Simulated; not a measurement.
## V_C (0) in a 40-atom cell of K2PtC2 (P-3m1)

One charge state (0) of a vacancy in K2PtC2 (P-3m1), run in a cell of 40 host atoms with 1 C taken out.

Main program and level: unnamed code; plane-wave PAW DFT, PBEsol; relaxation and single points of a defect supercell.

## (1) The structure

The cell holds 39 atoms: 16 K, 8 Pt and 15 C. Cell: a = 10.197 Å, b = 10.197 Å, c = 10.382 Å, α = 90.0°, β = 90.0°, γ = 120.0°. It derives from K2PtC2 (space group P-3m1). Nearest the centre at fractional (0.500, 0.500, 0.561): C34 at 1.27 Å, Pt38 at 1.96 Å, K17 at 2.99 Å, K37 at 2.99 Å, K7 at 2.99 Å, Pt33 at 3.23 Å, K21 at 3.45 Å, K31 at 3.45 Å.

As a file:

```xyz
39
Lattice="10.1973 0.0000 0.0000 -5.0986 8.8311 0.0000 0.0000 0.0000 10.3824" Properties=species:S:1:pos:R:3 pbc="T T T"
K     0.0000    2.9437    4.0207
K     2.5493    1.4718    1.1705
Pt    0.0000    0.0000    2.5956
C     0.0000    0.0000    4.5545
C     0.0000    0.0000    0.6367
K     0.0000    2.9437    9.2119
K     2.5493    1.4718    6.3617
Pt    0.0000    0.0000    7.7868
C     0.0000    0.0000    9.7457
C     0.0000    0.0000    5.8279
K    -2.5493    7.3592    4.0207
K     0.0000    5.8874    1.1705
Pt   -2.5493    4.4155    2.5956
C    -2.5493    4.4155    4.5545
C    -2.5493    4.4155    0.6367
K    -2.5493    7.3592    9.2119
K     0.0000    5.8874    6.3617
Pt   -2.5493    4.4155    7.7868
C    -2.5493    4.4155    9.7457
C    -2.5493    4.4155    5.8279
K     5.0986    2.9437    4.0207
K     7.6479    1.4718    1.1705
Pt    5.0986    0.0000    2.5956
C     5.0986    0.0000    4.5545
C     5.0986    0.0000    0.6367
K     5.0986    2.9437    9.2119
K     7.6479    1.4718    6.3617
Pt    5.0986    0.0000    7.7868
C     5.0986    0.0000    9.7457
C     5.0986    0.0000    5.8279
K     2.5493    7.3592    4.0207
K     5.0986    5.8874    1.1705
Pt    2.5493    4.4155    2.5956
C     2.5493    4.4155    4.5545
C     2.5493    4.4155    0.6367
K     2.5493    7.3592    9.2119
K     5.0986    5.8874    6.3617
Pt    2.5493    4.4155    7.7868
C     2.5493    4.4155    9.7457
```

Screening for the image-charge correction: ε∞ = (3.44, 3.44, 16.86), ε0 = (5.98, 5.98, 26.06), computed on the host (DFPT, PBEsol).

The cell's shortest repeat is 10.2 Å.

## (2) Geometry, PBEsol

Random displacements of about 0.03 Å break the site symmetry at the start, so that the relaxation can reach a distorted minimum if there is one. Forces are taken at one point at (¼, ¼, ¼).

q0.relax/input.yaml

```yaml
crystal:
  lattice:
    - [5.09862918, 3.0e-08, 0.0]
    - [-2.54931461, 4.41554238, 0.0]
    - [0.0, 0.0, 5.19119565]
  atoms:
    - { symbol: K, position: [0.33333333, 0.66666667, 0.77452173] }
    - { symbol: K, position: [0.66666667, 0.33333333, 0.22547827] }
    - { symbol: Pt, position: [0.0, 0.0, 0.5] }
    - { symbol: C, position: [0.0, 0.0, 0.87734371] }
    - { symbol: C, position: [0.0, 0.0, 0.12265629] }
  supercell: [2, 2, 2]
  defects: [{ vacancy: 39 }]
basis:
  ecutwfc: 420
  xc_grid: 2
hamiltonian:
  xc: pbesol
kpoints:
  mp_grid: { grid: [1, 1, 1], shift: [0.25, 0.25, 0.25] }
scf:
  occupations: { method: fixed }
  max_iter: 60
output:
  forces: true
  charged_corrections: { epsilon: [3.44, 3.44, 16.86], static_epsilon: [5.98, 5.98, 26.06] }
relax:
  f_tol: 0.02
  max_steps: 80
  random_displacement: { amplitude: 0.03, seed: 3961 }
checkpoint:
  write: "../q0.relax.run"
  compress: false
  write_wavefunctions: true
  write_every: 100000
```

The run is started by

```console
> dft run input.yaml --threads 4 --pin off --max-ram 6594MiB --backend cpu --events-out ev --progress --plain --runs-dir out
```

Numbers of over 12 decimals in the logs are rounded to 6 here.

The log of the run:

```text
[... repeated set-up lines and file paths are left out, and long positions are rounded to six places ...]
Engine: dft, aarch64-unknown-linux-gnu
Pseudopotentials: kind: paw
Pseudopotential: K, paw, valence charge 9, recommended cutoff 420 eV (normal), K.paw
Pseudopotential: Pt, paw, valence charge 18, recommended cutoff 420 eV (normal), Pt.paw
Pseudopotential: C, paw, valence charge 4, recommended cutoff 420 eV (normal), C.paw
Functional definition: PBEsol
  exchange = pbesol_x
  correlation = pbesol_c
Crystal: 39 atoms, lattice volume = 934.964 Å³
Basis set: ecut = 420 eV, 18287 PW (Γ), exchange–correlation on 144×144×144 points (8 copies of the dense FFT grid, shifted against one another)
Bands: 213, of which v1, the nominal top of the filled ones, is band 174 counted from 1 (173 counted from 0)
Symmetry: 1 space group operations
k-points: 1
Non-local potential: K, projectors of the file, l = 0: 3, l = 1: 2, l = 2: 2
Non-local potential: Pt, projectors of the file, l = 0: 3, l = 1: 2, l = 2: 2, l = 3: 1
Non-local potential: C, projectors of the file, l = 0: 2, l = 1: 2, l = 2: 1
PAW form: soft (Blöchl's): semilocal exchange-correlation on the pseudo side does not see the compensation charge
PAW frozen core: K, regenerated for the run's functional, and the local potential with it (the file was generated under x = pbe(κ = 0.804, μ = 0.219515), c = pbe(β = 0.066725))
PAW frozen core: Pt, regenerated for the run's functional, and the local potential with it (the file was generated under x = pbe(κ = 0.804, μ = 0.219515), c = pbe(β = 0.066725))
PAW frozen core: C, regenerated for the run's functional, and the local potential with it (the file was generated under x = pbe(κ = 0.804, μ = 0.219515), c = pbe(β = 0.066725))
PAW one-centre angular grid: K, 110 points (default); XC on 64 Gauss nodes
PAW one-centre angular grid: Pt, 590 points (default); XC on 64 Gauss nodes
PAW one-centre angular grid: C, 110 points (default); XC on 64 Gauss nodes
Initial density: superposition of atomic densities (neutral atoms: chi_scale 0, normalization atom), corrected by the library's trained network
Initial wavefunctions: pseudopotential atomic-orbital guess
Functional: x = pbesol(κ = 0.804, μ = 0.123457), c = pbesol(β = 0.046)
SCF iter   1: F=—  HF=-127023.941590 eV  |F-HF|=—  |Δ(HF+E_count)|=         —  Δρ=9.09e-3  dr2=8.30e-1  ethr=1.77e-3  ⟨swp⟩=5.0  Hψ=628  notcnv=0  defer=34
preconditioner: auto → Resta (q_TF=auto, 2.314 Å⁻¹)  ε∞=3.9  [insulator: Δε(μ)=0.024 eV  Ē_g=11.342 eV  n_scr=210 (ndim 8)  ℏωp=19.3 eV  f_vac=0.141  ε∞_Penn≈3.9]
SCF iter   2: F=—  HF=-127023.913260 eV  |F-HF|=—  |Δ(HF+E_count)|=   2.83e-2  Δρ=1.18e-2  dr2=8.22e-1  ethr=2.39e-4  ⟨swp⟩=2.0  Hψ=361  notcnv=0  defer=36
SCF iter   3: F=—  HF=-127023.811160 eV  |F-HF|=—  |Δ(HF+E_count)|=   1.02e-1  Δρ=2.38e-3  dr2=4.95e-2  ethr=2.36e-4  ⟨swp⟩=2.0  Hψ=181  notcnv=0  defer=35
SCF iter   4: F=—  HF=-127023.807573 eV  |F-HF|=—  |Δ(HF+E_count)|=   3.59e-3  Δρ=4.53e-3  dr2=1.29e-1  ethr=1.42e-5  ⟨swp⟩=2.0  Hψ=252  notcnv=0  defer=37
SCF iter   5: F=—  HF=-127023.822908 eV  |F-HF|=—  |Δ(HF+E_count)|=   1.53e-2  Δρ=7.93e-3  dr2=3.76e-1  ethr=1.42e-5  ⟨swp⟩=2.0  Hψ=251  notcnv=0  defer=37  recentre
SCF iter   6: F=—  HF=-127023.812681 eV  |F-HF|=—  |Δ(HF+E_count)|=   1.02e-2  Δρ=6.59e-3  dr2=2.64e-1  ethr=1.42e-5  ⟨swp⟩=2.0  Hψ=180  notcnv=0  defer=34
SCF iter   7: F=—  HF=-127023.806869 eV  |F-HF|=—  |Δ(HF+E_count)|=   5.81e-3  Δρ=2.53e-3  dr2=4.15e-2  ethr=1.42e-5  ⟨swp⟩=2.0  Hψ=181  notcnv=0  defer=34
SCF iter   8: F=—  HF=-127023.809485 eV  |F-HF|=—  |Δ(HF+E_count)|=   2.62e-3  Δρ=5.91e-3  dr2=2.15e-1  ethr=1.19e-5  ⟨swp⟩=2.0  Hψ=180  notcnv=0  defer=34  recentre
SCF iter   9: F=—  HF=-127023.807043 eV  |F-HF|=—  |Δ(HF+E_count)|=   2.44e-3  Δρ=3.03e-3  dr2=5.68e-2  ethr=1.19e-5  ⟨swp⟩=1.0  Hψ=179  notcnv=0  defer=34
SCF iter  10: F=—  HF=-127023.806357 eV  |F-HF|=—  |Δ(HF+E_count)|=   6.85e-4  Δρ=1.09e-3  dr2=7.46e-3  ethr=1.19e-5  ⟨swp⟩=1.0  Hψ=179  notcnv=0  defer=34
SCF iter  11: F=—  HF=-127023.806123 eV  |F-HF|=—  |Δ(HF+E_count)|=   2.34e-4  Δρ=3.11e-4  dr2=7.48e-4  ethr=2.14e-6  ⟨swp⟩=1.0  Hψ=213  notcnv=0  defer=34
SCF iter  12: F=—  HF=-127023.806138 eV  |F-HF|=—  |Δ(HF+E_count)|=   1.49e-5  Δρ=7.75e-4  dr2=3.75e-3  ethr=2.15e-7  ⟨swp⟩=2.0  Hψ=250  notcnv=0  defer=34  recentre
SCF iter  13: F=—  HF=-127023.806099 eV  |F-HF|=—  |Δ(HF+E_count)|=   3.90e-5  Δρ=1.77e-4  dr2=2.05e-4  ethr=2.15e-7  ⟨swp⟩=1.0  Hψ=232  notcnv=0  defer=34
SCF iter  14: F=—  HF=-127023.806096 eV  |F-HF|=—  |Δ(HF+E_count)|=   3.10e-6  Δρ=8.95e-5  dr2=5.00e-5  ethr=5.88e-8  ⟨swp⟩=1.0  Hψ=179  notcnv=0  defer=34
SCF iter  15: F=-127023.806096 eV  HF=-127023.806096 eV  |F-HF|=1.86e-7  |Δ(HF+E_count)|=   4.78e-7  Δρ=1.26e-5  dr2=1.05e-6  ethr=2.87e-9  ⟨swp⟩=3.0  Hψ=543  notcnv=0
SCF 1 converged in 15 iterations: F = -127023.806096 eV  dr2 = 1.05e-6
  greatest PAW one-centre occupation: 1.000 electrons in one spin orbital (limit 2), on the Pt atom at site 32 (counted from 0), in its partial waves of l = 0
relax step   1: F+E_penalty+E_count = -127023.80609554 eV  Δ(F+E_penalty+E_count) = +0.000e0 eV  max|allowed force component| = 5.395e0 eV/Å  Δτ_max = 0.0000 Å  (15 SCF iters, dr2 threshold 1.00e-5 eV, accepted)
[... the SCF cycles and remarks between the steps are left out from here to the last step ...]
relax step   2: F+E_penalty+E_count = -127024.26028429 eV  Δ(F+E_penalty+E_count) = -4.542e-1 eV  max|allowed force component| = 1.350e0 eV/Å  Δτ_max = 0.1169 Å  (14 SCF iters, dr2 threshold 1.00e-4 eV, accepted)
relax step   3: F+E_penalty+E_count = -127024.31601778 eV  Δ(F+E_penalty+E_count) = -5.573e-2 eV  max|allowed force component| = 2.411e-1 eV/Å  Δτ_max = 0.2000 Å  (15 SCF iters, dr2 threshold 1.00e-4 eV, accepted)
relax step   4: F+E_penalty+E_count = -127024.32312725 eV  Δ(F+E_penalty+E_count) = -7.109e-3 eV  max|allowed force component| = 7.916e-2 eV/Å  Δτ_max = 0.0504 Å  (18 SCF iters, dr2 threshold 3.63e-6 eV, accepted)
SCF iter   1: F=—  HF=-127024.329388 eV  |F-HF|=—  |Δ(HF+E_count)|=         —  Δρ=4.36e-3  dr2=1.21e-1  ethr=1.04e-4  ⟨swp⟩=5.0  Hψ=440  notcnv=0  defer=37
SCF iter   2: F=—  HF=-127024.391089 eV  |F-HF|=—  |Δ(HF+E_count)|=   6.17e-2  Δρ=1.05e-2  dr2=6.45e-1  ethr=3.49e-5  ⟨swp⟩=2.0  Hψ=304  notcnv=0  defer=37  recentre
SCF iter   3: F=—  HF=-127024.333478 eV  |F-HF|=—  |Δ(HF+E_count)|=   5.76e-2  Δρ=7.96e-3  dr2=3.84e-1  ethr=3.49e-5  ⟨swp⟩=2.0  Hψ=253  notcnv=0  defer=33
SCF iter   4: F=—  HF=-127024.326446 eV  |F-HF|=—  |Δ(HF+E_count)|=   7.03e-3  Δρ=3.60e-3  dr2=7.96e-2  ethr=3.49e-5  ⟨swp⟩=1.0  Hψ=181  notcnv=0  defer=32
[...]
SCF iter   9: F=—  HF=-127024.324912 eV  |F-HF|=—  |Δ(HF+E_count)|=   6.02e-5  Δρ=1.11e-3  dr2=7.59e-3  ethr=3.45e-7  ⟨swp⟩=2.0  Hψ=182  notcnv=0  defer=32  recentre
SCF iter  10: F=—  HF=-127024.324813 eV  |F-HF|=—  |Δ(HF+E_count)|=   9.93e-5  Δρ=5.75e-4  dr2=2.01e-3  ethr=3.45e-7  ⟨swp⟩=1.0  Hψ=181  notcnv=0  defer=32
SCF iter  11: F=—  HF=-127024.324811 eV  |F-HF|=—  |Δ(HF+E_count)|=   2.20e-6  Δρ=8.93e-5  dr2=5.15e-5  ethr=3.45e-7  ⟨swp⟩=1.0  Hψ=181  notcnv=0  defer=32
SCF iter  12: F=—  HF=-127024.324691 eV  |F-HF|=—  |Δ(HF+E_count)|=   1.20e-4  Δρ=1.49e-4  dr2=1.39e-4  ethr=1.48e-8  ⟨swp⟩=2.0  Hψ=219  notcnv=0  defer=32
SCF iter  13: F=—  HF=-127024.324690 eV  |F-HF|=—  |Δ(HF+E_count)|=   9.15e-7  Δρ=7.87e-5  dr2=3.87e-5  ethr=1.48e-8  ⟨swp⟩=1.0  Hψ=181  notcnv=0  defer=32
SCF iter  14: F=—  HF=-127024.324690 eV  |F-HF|=—  |Δ(HF+E_count)|=   2.74e-7  Δρ=2.79e-5  dr2=4.92e-6  ethr=1.11e-8  ⟨swp⟩=1.0  Hψ=181  notcnv=0  defer=32
SCF iter  15: F=—  HF=-127024.324690 eV  |F-HF|=—  |Δ(HF+E_count)|=   4.07e-8  Δρ=2.14e-5  dr2=2.83e-6  ethr=1.41e-9  ⟨swp⟩=2.0  Hψ=182  notcnv=0  defer=32
SCF iter  16: F=-127024.324690 eV  HF=-127024.324690 eV  |F-HF|=1.91e-8  |Δ(HF+E_count)|=   2.70e-8  Δρ=2.62e-6  dr2=4.18e-8  ethr=2.87e-11  ⟨swp⟩=3.0  Hψ=643  notcnv=0
SCF 5 converged in 16 iterations: F = -127024.324690 eV  dr2 = 4.18e-8
relax step   5: F+E_penalty+E_count = -127024.32468961 eV  Δ(F+E_penalty+E_count) = -1.562e-3 eV  max|allowed force component| = 1.167e-2 eV/Å  Δτ_max = 0.0168 Å  (16 SCF iters, accepted)
NSCF: frozen V_eff on 1 k-points
the band table was solved once a step of the walk had ended and its energy, with any forces and stress, was formed, with the checks that follow a solve (953 applications of the Hamiltonian). They found nothing against the state; [...]
SCF converged after 16 iterations
Free energy (F): -127024.324690 eV
Harris-Foulkes:  -127024.324690 eV  (|F-HF|=1.91e-8)
Internal energy: -127024.324690 eV  (E = F + TS)
E sigma→0 (E₀):  -127024.324690 eV
Fermi energy:    6.268104 eV
--- Per-component energies (eV) ---
  E_band       = -4908.832515
  E_kinetic    = 10474.562009
  E_local      = -36093.649607  (includes V_loc(G=0)·N_el)
  E_nonlocal   = 2255.382498
  E_hartree    = 13633.844186
  E_xc         = -4917.359985
  E_vxc        = -5904.852163  (∫ρ·V_xc dr)
  E_paw        = -88149.657231  (= ΣΔE_a)
  E_vpaw       = -2907.964868  (= ΣTr[D̂ρ^β])
  E_aug_tail   = 0.001648  (compensation charges beyond the density's cutoff)
  E_ewald      = -24231.786727
  E_core_change = 4.338520  (= ΣΔE_core)
  E_smearing   = -0.000000  (= −TS)
  E_closure    = -0.000000  (closes the sum)
  Σ components = -127024.324690   (vs F -127024.324690, Δ=0.00e0)
--- Forces (eV/Å), atoms counted from 1 ---
  atom   1  K      0.00325787     0.00112497     0.00070119
  atom   2  K     -0.00389803    -0.00565387     0.00177070
  atom   3  Pt    -0.00777426     0.00552495     0.00103015
  atom   4  C      0.00291592    -0.00300468    -0.00288079
  atom   5  C      0.00505392    -0.00232185     0.00587103
  atom   6  K      0.00176629     0.00364741     0.00032798
  atom   7  K     -0.00005191     0.00145329    -0.00145846
  atom   8  Pt    -0.00169742     0.00634080     0.00056148
  atom   9  C     -0.00049745    -0.00183391     0.00038261
  atom  10  C      0.00005119    -0.00411486    -0.00238302
  atom  11  K      0.00248873    -0.00032999    -0.00321673
  atom  12  K     -0.00522630     0.00072009    -0.00011627
  atom  13  Pt     0.00169368    -0.00029973    -0.00084667
  atom  14  C     -0.00143629     0.00216857     0.00275335
  atom  15  C     -0.00016447     0.00263204     0.00351281
  atom  16  K      0.00159742    -0.00086913     0.00149145
  atom  17  K      0.00024683    -0.00193441    -0.00083550
  atom  18  Pt    -0.00015241     0.00205458     0.00105929
  atom  19  C      0.00181423    -0.00105258     0.00086804
  atom  20  C     -0.00133771     0.00087447    -0.00765700
  atom  21  K     -0.00126023     0.00495812     0.00069318
  atom  22  K      0.00048221    -0.00368611     0.00212349
  atom  23  Pt     0.00063438     0.00708656    -0.00033628
  atom  24  C      0.00112122    -0.00419783     0.00149419
  atom  25  C     -0.00114981    -0.00575146     0.00338219
  atom  26  K     -0.00097790     0.00170088     0.00080673
  atom  27  K      0.00123632    -0.00497672    -0.00297374
  atom  28  Pt    -0.00634349     0.01166758    -0.00002153
  atom  29  C      0.00581563    -0.00690695     0.00014063
  atom  30  C      0.00200404    -0.00591544    -0.00502119
  atom  31  K      0.00103820     0.00123717    -0.00036841
  atom  32  K      0.00258580     0.00157549     0.00022615
  atom  33  Pt     0.00667532    -0.00484537     0.00669826
  atom  34  C     -0.00111967     0.00610526    -0.01127694
  atom  35  C     -0.00848711    -0.00407718     0.00506468
  atom  36  K     -0.00107124     0.00009456     0.00104956
  atom  37  K     -0.00119311    -0.00436611    -0.00024186
  atom  38  Pt     0.00157075    -0.00004587     0.00442547
  atom  39  C     -0.00020558     0.00520735    -0.00681149
  max |Σ_I F_I| component: 1.13e-5 eV/Å
--- Band table (eV) ---
  k-point 0: bands = ["-92.1266", "-91.6445", "-91.5342", "-91.5341", [... 205 left out ...] "11.1859", "11.2207", "11.2643", "11.2805"]
--- Relaxed structure (5 steps of the walk, 5 accepted, 0 SCFs on fresh bases) ---
  F+E_penalty+E_count = -127024.32468961 eV   max|allowed force component| = 1.167e-2 eV/Å
  atoms:
    - { symbol: K, position: [0.158984, 0.329697, 0.386398] }
    - { symbol: K, position: [0.334254, 0.167230, 0.114988] }
    - { symbol: Pt, position: [0.000635, -0.000296, 0.246137] }
    - { symbol: C, position: [0.000824, -0.000664, 0.434580] }
    - { symbol: C, position: [0.000299, -8.588394343464135e-5, 0.057553] }
    - { symbol: K, position: [0.162405, 0.331505, 0.888843] }
    - { symbol: K, position: [0.338803, 0.176196, 0.603334] }
    - { symbol: Pt, position: [0.000653, -0.000579, 0.745975] }
    - { symbol: C, position: [0.000421, -0.000219, 0.934497] }
    - { symbol: C, position: [0.000867, -0.000784, 0.557639] }
    - { symbol: K, position: [0.166949, 0.833651, 0.390843] }
    - { symbol: K, position: [0.333934, 0.667015, 0.114558] }
    - { symbol: Pt, position: [0.000736, 0.500228, 0.246931] }
    - { symbol: C, position: [0.001456, 0.501474, 0.435430] }
    - { symbol: C, position: [5.3758564719785795e-6, 0.499561, 0.058367] }
    - { symbol: K, position: [0.166840, 0.833606, 0.882970] }
    - { symbol: K, position: [0.338287, 0.662008, 0.602690] }
    - { symbol: Pt, position: [0.000399, 0.500706, 0.746789] }
    - { symbol: C, position: [-2.618522632324982e-5, 0.500060, 0.935310] }
    - { symbol: C, position: [0.001315, 0.501539, 0.558454] }
    - { symbol: K, position: [0.671063, 0.330521, 0.386742] }
    - { symbol: K, position: [0.833924, 0.166730, 0.111109] }
    - { symbol: Pt, position: [0.500400, 0.000799, 0.246941] }
    - { symbol: C, position: [0.499236, 0.000197, 0.435422] }
    - { symbol: C, position: [0.500987, 0.000934, 0.058365] }
    - { symbol: K, position: [0.668618, 0.332127, 0.889214] }
    - { symbol: K, position: [0.833950, 0.166990, 0.613611] }
    - { symbol: Pt, position: [0.499774, -0.000294, 0.746777] }
    - { symbol: C, position: [0.500479, 0.000511, 0.935308] }
    - { symbol: C, position: [0.499039, -0.000323, 0.558453] }
    - { symbol: K, position: [0.670246, 0.841195, 0.386590] }
    - { symbol: K, position: [0.833568, 0.666261, 0.115209] }
    - { symbol: Pt, position: [0.500282, 0.500631, 0.272149] }
    - { symbol: C, position: [0.499368, 0.500071, 0.454546] }
    - { symbol: C, position: [0.500261, 0.500534, 0.070141] }
    - { symbol: K, position: [0.668717, 0.837509, 0.888560] }
    - { symbol: K, position: [0.824104, 0.661546, 0.603249] }
    - { symbol: Pt, position: [0.499896, 0.500091, 0.759936] }
    - { symbol: C, position: [0.499953, 0.500614, 0.945272] }
```

It took 69 s on 4 threads of Arm Neoverse V1, shared host; peak memory 1.4 GiB.

The steps of the relaxation:

| step | energy less that of the first step (eV) | largest force component (eV/Å) |
| --- | --- | --- |
| 1 | 0.0000 | 5.3947 |
| 2 | -0.4542 | 1.3502 |
| 3 | -0.5099 | 0.2411 |
| 4 | -0.5170 | 0.0792 |
| 5 | -0.5186 | 0.0117 |

The atoms that moved most (Å, from the sites as typed, ahead of the random displacement, the mean shift of all atoms taken out):

```csv
atom,dx,dy,dz,length
Pt33,-0.002,0.004,0.235,0.235
C34,-0.009,-0.001,0.170,0.170
K17,0.072,-0.043,-0.099,0.130
K37,-0.070,-0.047,-0.094,0.126
K7,0.005,0.082,-0.093,0.124
Pt38,-0.004,-0.001,0.108,0.108
C35,-0.002,0.003,0.097,0.097
C39,-0.006,0.004,0.074,0.074
```

Final coordinates:

```xyz
39
Lattice="10.1973 0.0000 0.0000 -5.0986 8.8311 0.0000 0.0000 0.0000 10.3824" Properties=species:S:1:pos:R:3 pbc="T T T"
K    -0.0598    2.9116    4.0117
K     2.5558    1.4768    1.1939
Pt    0.0080   -0.0026    2.5555
C     0.0118   -0.0059    4.5120
C     0.0035   -0.0008    0.5975
K    -0.0341    2.9275    9.2283
K     2.5565    1.5560    6.2640
Pt    0.0096   -0.0051    7.7450
C     0.0054   -0.0019    9.7023
C     0.0128   -0.0069    5.7896
K    -2.5481    7.3620    4.0579
K     0.0043    5.8905    1.1894
Pt   -2.5430    4.4176    2.5637
C    -2.5420    4.4286    4.5208
C    -2.5470    4.4117    0.6060
K    -2.5489    7.3616    9.1673
K     0.0743    5.8462    6.2574
Pt   -2.5488    4.4218    7.7535
C    -2.5499    4.4161    9.7108
C    -2.5438    4.4291    5.7981
K     5.1578    2.9189    4.0153
K     7.6536    1.4724    1.1536
Pt    5.0986    0.0071    2.5638
C     5.0898    0.0017    4.5207
C     5.1039    0.0082    0.6060
K     5.1247    2.9330    9.2322
K     7.6526    1.4747    6.3707
Pt    5.0978   -0.0026    7.7533
C     5.1009    0.0045    9.7107
C     5.0905   -0.0029    5.7981
K     2.5457    7.4287    4.0137
K     5.1031    5.8838    1.1961
Pt    2.5490    4.4211    2.8256
C     2.5425    4.4162    4.7193
C     2.5493    4.4203    0.7282
K     2.5489    7.3961    9.2254
K     5.0306    5.8422    6.2632
Pt    2.5478    4.4164    7.8900
C     2.5457    4.4210    9.8142
```

The largest force component ends at 0.0117 eV/Å, within the tolerance of 0.02 eV/Å. The energy fell by 0.52 eV, counted from the randomly displaced start.

The atoms nearest to the centre after the run:

| atom | distance (Å) |
| --- | --- |
| C34 | 1.109 |
| Pt38 | 2.062 |
| K17 | 2.891 |
| K7 | 2.893 |
| K37 | 2.895 |
| Pt33 | 3.002 |
| K21 | 3.511 |
| K1 | 3.517 |
| K31 | 3.517 |

[end of part 1 of 2]

[Logs are printed without paths, hosts, clocks, repeated set-up lines and the standing remarks that a program may print on its own settings, such as how far it seeks lower states.]

[Hosts, paths, dates, database ids (printed as entryN), source tags and the programs' standing remarks are cut or masked in the printed files.]

[A defect's name tells the site on which it was built; relaxed atoms can leave that site.]

[For some hosts the program warned that the k-mesh of the response run may be too coarse for force constants and the static dielectric constant; such warnings are not shown here.]
